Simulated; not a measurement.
**Collinear magnetic orders of GdN**

Does GdN prefer parallel or opposed moments?

Calculated with an electronic-structure code; PBEsol with U = 6 eV on Gd f; plane-wave spin-polarised DFT, collinear, default PAW files, self-consistent single point.

Report form: the programs' logs are mostly left out.

The database entry behind the starting cell differs from later determinations by our own check (about 0.3 % long), so it need not match the best structure at ambient conditions.

### Step 1. Starting point

Symmetry: Fm-3m, No. 225, cubic system. The conventional cell has a = 4.999 Å, b = 4.999 Å, c = 4.999 Å, α = 90.00°, β = 90.00°, γ = 90.00°. Nearest to Gd lie 6 N at 2.50 Å. N has 6 Gd at 2.50 Å nearest. Farther neighbours and most contacts between anions are not listed.

As a file:

```
Gd N
1.0
     0.00000    2.49950    2.49950
     2.49950    0.00000    2.49950
     2.49950    2.49950    0.00000
Gd N
1 1
Direct
  0.00000 0.00000 0.00000
  0.50000 0.50000 0.50000
```

### Step 2. Run 1 (ferro +)

The density is converged from the given moments; the state reached depends on that start.

All moments start parallel, the simplest order.

input.yaml reads:

```yaml
crystal:
  lattice:
    - [0.0, 2.4995, 2.4995]
    - [2.4995, 0.0, 2.4995]
    - [2.4995, 2.4995, 0.0]
  atoms:
    - { symbol: Gd, position: [0.0, 0.0, 0.0], spin: 7.0 }
    - { symbol: "N", position: [0.5, 0.5, 0.5] }
magnetization:
  spin_polarized: true
kpoints:
  mp_grid: { grid: [10, 10, 10] }
hamiltonian:
  xc: pbesol
  hubbard: { sites: [{ species: Gd, l: f, u_eff: 6.0 }] }
scf:
  occupations: { method: fermi_dirac, width: 0.1 }
  lower_state_search: "off"
checkpoint:
  write: ground.run
  compress: false
  write_wavefunctions: false
  write_every: 100000
```

Command:

```console
> dft run input.yaml --threads 4 --pin off --max-ram 8192MiB --backend cpu --events-out ev --progress --plain --runs-dir out
```

It took 3.3 s on 4 threads of Arm Neoverse N1, shared host; peak memory 0.33 GiB.

Site moment by atom:

| atom | site moment (μB) |
| --- | --- |
| Gd1 | 6.93 |
| N2 | -0.14 |

The run ends ferromagnetic, with moments up to 6.93 μB.

### Step 3. Run 2 (antiferro q=(0,1/2,1/2) +−)

Wavevectors q are in fractions of the reciprocal vectors of the first cell as typed.

Opposed moments come next; the k mesh has the same density, so that energies compare.

This order needs a doubled cell of 4 atoms.

input.yaml, the sections that differ from step 2:

```yaml
crystal:
  lattice:
    - [0.0, 2.4995, 2.4995]
    - [4.999, 0.0, 4.999]
    - [4.999, 2.4995, 2.4995]
  atoms:
    - { symbol: Gd, position: [0.0, 0.0, 0.0], spin: 7.0 }
    - { symbol: Gd, position: [0.0, 0.5, 0.0], spin: -7.0 }
    - { symbol: "N", position: [0.5, 0.0, 0.5] }
    - { symbol: "N", position: [0.5, 0.5, 0.5] }
kpoints:
  mp_grid: { grid: [10, 5, 10] }
# magnetization, hamiltonian, scf, checkpoint: as in step 2
```

The job ended after 7.3 s (4 threads; peak memory 0.54 GiB).

Site moment by atom:

| atom | site moment (μB) |
| --- | --- |
| Gd1 | 6.92 |
| Gd2 | -6.92 |
| N3 | 0.05 |
| N4 | -0.05 |

The run ends antiferromagnetic, with moments up to 6.92 μB, 5.37 meV an atom above the first run in free energy.

### Step 4. Run 3 (antiferro q=(0,0,1/2) +−)

The cell is doubled to 4 atoms to hold this order.

This run holds the same structure in another cell (b 7.070 → 3.535 Å, c 6.122 → 7.070 Å, α 30.0 → 60.0°, β 54.7 → 60.0°).

input.yaml, the sections that differ from step 3:

```yaml
crystal:
  lattice:
    - [0.0, 2.4995, 2.4995]
    - [2.4995, 0.0, 2.4995]
    - [4.999, 4.999, 0.0]
  atoms:
    - { symbol: Gd, position: [0.0, 0.0, 0.0], spin: 7.0 }
    - { symbol: Gd, position: [0.0, 0.0, 0.5], spin: -7.0 }
    - { symbol: "N", position: [0.5, 0.5, 0.25] }
    - { symbol: "N", position: [0.5, 0.5, 0.75] }
kpoints:
  mp_grid: { grid: [10, 10, 5] }
# magnetization, hamiltonian, scf, checkpoint: as in step 3
```

Run time: 7.5 s. Hardware: 4 threads; peak memory 0.53 GiB.

Site moment by atom:

| atom | site moment (μB) |
| --- | --- |
| Gd1 | 6.92 |
| Gd2 | -6.92 |
| N3 | 0.00 |
| N4 | 0.00 |

The run ends antiferromagnetic, with moments up to 6.92 μB, 5.00 meV an atom above the first run in free energy.

### Step 5. Ranking

Lowest of the starts tried; no proof of the ground state. Ranking, by row:

| typed order | final state | order kept | energy over the lowest (meV an atom) | energy (meV a magnetic atom) | largest moment (μB) | net moment (μB a cell) | atoms |
| --- | --- | --- | --- | --- | --- | --- | --- |
| ferro + | ferromagnetic | yes | 0 | 0 | 6.934 | 6.999 | 2 |
| antiferro q=(0,0,1/2) +- | antiferromagnetic | yes | 5.002 | 10.01 | 6.924 | 0 | 4 |
| antiferro q=(0,1/2,1/2) +- | antiferromagnetic | yes | 5.372 | 10.74 | 6.918 | 0 | 4 |

### Step 6. Check by the couplings

Couplings from a run on the lowest state (constrained moments), the nearest shells, then any above a tenth of the largest J:

| pair | distance (Å) | mean J (meV) | range within the shell (meV) |
| --- | --- | --- | --- |
| Gd–Gd | 3.53 | 0.607 | 0 |
| Gd–Gd | 5.00 | 0.117 | 0 |
| Gd–Gd | 6.12 | 0.0091 | 0 |
| Gd–Gd | 7.07 | 0.0334 | 0 |
| Gd–Gd | 7.90 | 0.0197 | 0 |
| Gd–Gd | 8.66 | 0.00209 | 0 |
| Gd–Gd | 9.35 | 0.00219 | 0 |
| Gd–Gd | 10.00 | 0.00633 | 0 |

With E = −Σ J e·e over ordered pairs, summed pair by pair out to 11.18 Å, the orders cost (meV a magnetic atom):

| typed order | self-consistent | from the couplings |
| --- | --- | --- |
| ferro + | 0.0 | 0.0 |
| antiferro q=(0,0,1/2) +- | 10.0 | 9.9 |
| antiferro q=(0,1/2,1/2) +- | 10.7 | 10.9 |

### Step 7. Results

| Item | Value |
| --- | --- |
| lowest state found | ferromagnetic (typed ferro +) |
| largest site moment in that state | 6.93 μB |
| net moment a cell in that state | 7 μB |
| next state | antiferromagnetic, 10.0 meV a magnetic atom higher |

What this shows: Of the runs that finished, the ferromagnetic state from the start «ferro +» lies lowest, with moments up to 6.93 μB, 10 meV a magnetic atom below the next, an antiferromagnetic state. The moments on Gd change by no more than 1 % between the orders, so they keep their size. The couplings rank the orders as the self-consistent runs do; the largest miss is 0.204 meV, on an order at 10.7 meV.

Caveats: Only free energies at a smearing of 0.1 eV are compared; with states at the Fermi level the differences shift at zero width. Only 3 distinct collinear end states were compared; further patterns, canted and longer-period orders are not in the ranking. The cell is a database entry; whether it is the phase that this substance takes at low temperature was not checked, so the results belong to this structure alone. The program's own search for lower states was off in the run that this rests on. The 4f shell is half filled, so it carries no orbital moment to first order.

[Logs and program files are shortened in this print: banners, set-up blocks, solver, clock and traceback lines can be left out without a mark of their own.]

[Logs are printed without paths, hosts, clocks, repeated set-up lines and the standing remarks that a program may print on its own settings, such as how far it seeks lower states.]

[Hosts, paths, dates, database ids (printed as entryN), source tags and the programs' standing remarks are cut or masked in the printed files.]

[Where a cell is said to come from a database of computed structures, the database is the Materials Project.]
